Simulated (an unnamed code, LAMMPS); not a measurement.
## Free surface of ionic liquid triethylsulfonium Cl- with Li salt at 450 K (71 atoms): a reference run and its variants

The cell holds 71 atoms: 18 C, 3 S, 45 H, 4 Cl and 1 Li. Its edges and angles: a = 8.913 Å, b = 8.913 Å, c = 21.571 Å, α = 90.0°, β = 90.0°, γ = 90.0°. 3 triethylsulfonium, 4 Cl-, 1 Li+ placed at random, at 1.11 g/cm³, as a film with 12 Å of vacuum; overlaps pushed apart, then 10 ps at 490 K with Joung-Cheatham ions (J. Phys. Chem. B 112, 9020 (2008)); MMFF94 bonds, angles, torsions, charges and radii (Halgren, J. Comput. Chem. 17, 490 (1996)) in harmonic and 12-6 forms; charges of ions scaled by 0.8. Snapshot after 30 ps at 450 K and fixed volume. Vacuum lies along c.

Geometry: as built.

Reference run: Kohn-Sham DFT, PBE+D3(BJ), PAW (set soft_2), plane waves (unnamed code), cutoff 420 eV, Γ point, fixed occupations.

```
r.m.s. force component                           : 1.042 eV/Å
gap (highest filled to lowest empty level) : 1.727 eV
SCF cycles                                       : 8
time                                             : 8.4 s on 4 threads of Arm Neoverse V2, shared host
```

**Question.** The same geometry is run again with each of these changes. How far do the results move, and how long does each run take?
- support functions medium
- support functions low
- support functions high
- support functions medium, radius 3.65 Å
- support functions medium, radius 3.95 Å
- support functions medium, radius 4.21 Å
- support functions medium, radius 4.51 Å
- support functions medium, radius 5.08 Å
- support functions medium, radius 5.64 Å
- accuracy = "low", scf.mixing.algorithm = "anderson" and scf.mixing.beta = 0.5

Each row is set against the plane-wave reference (Kohn-Sham DFT, PBE+D3(BJ), PAW (set soft_2), plane waves; r.m.s. force component 1.04 eV/Å). Energies are set beside the reference only for runs with its functional, potentials and electron count. Times are for 4 threads of Arm Neoverse V2, shared host. The reference's time includes the DOS, ELF and grids, which some other runs skip.

```csv
run,"Δ force, r.m.s. (meV/Å)",share of r.m.s. force (%),Δ energy (meV/atom),Δ gap (eV),cycles,time,host memory (GiB)
reference,-,-,-,-,8,8.4 s,1.3
support functions medium,6.01,0.577,-2.98,-5.0e-4,19,74 s,2.7
support functions low,6.18,0.593,-2.98,0,17,69 s,2.5
support functions high,5.92,0.569,-3.00,-3.0e-4,23,3.1 min,5.0
"support functions medium, radius 3.65 Å",6.03,0.578,-2.98,-4.0e-4,19,62 s,2.6
"support functions medium, radius 3.95 Å",6.02,0.578,-2.98,1.0e-4,21,73 s,2.6
"support functions medium, radius 4.21 Å",6.03,0.578,-2.98,-5.0e-4,18,72 s,2.9
"support functions medium, radius 4.51 Å",6.07,0.582,-2.98,-2.0e-4,17,81 s,3.2
"support functions medium, radius 5.08 Å",6.03,0.579,-2.98,-9.0e-4,24,1.9 min,3.8
"support functions medium, radius 5.64 Å",6.05,0.581,-2.98,-2.0e-4,23,3.4 min,4.6
"accuracy = "low", scf.mixing.algorithm = "anderson" and scf.mixing.beta = 0.5",0.021,0.0021,0,0,8,7.2 s,1.3
```

Among numerical settings the force difference runs from 0.021 meV/Å (accuracy = "low", scf.mixing.algorithm = "anderson" and scf.mixing.beta = 0.5) to 6.2 meV/Å (support functions low). At 71 atoms the fastest of the runs at a preset level, support functions low, takes roughly 8.2 times the time of plane waves (whose run also made extra analyses, so the like-for-like ratio is larger), in 17 SCF cycles against 8. Differences between support functions and plane waves include what basis error the plane-wave run still has. The force difference hardly changes among these support-function runs, which points to the basis of the plane-wave reference as its main source. As the radius goes from 3.65 to 5.64 Å, the force difference goes from 6.0 to 6.0 meV/Å, and the time from 62 s to 3.4 min. 

[Logs are printed without paths, hosts, clocks, repeated set-up lines and the standing remarks that a program may print on its own settings, such as how far it seeks lower states.]

[Hosts, paths, dates, database ids (printed as entryN), source tags and the programs' standing remarks are cut or masked in the printed files.]

[The MMFF94 radii named for the starting cell were scaled by 0.96; in molecules described by MMFF94, hydrogen bound to N, O or S took a small fixed 12-6 site in their place.]
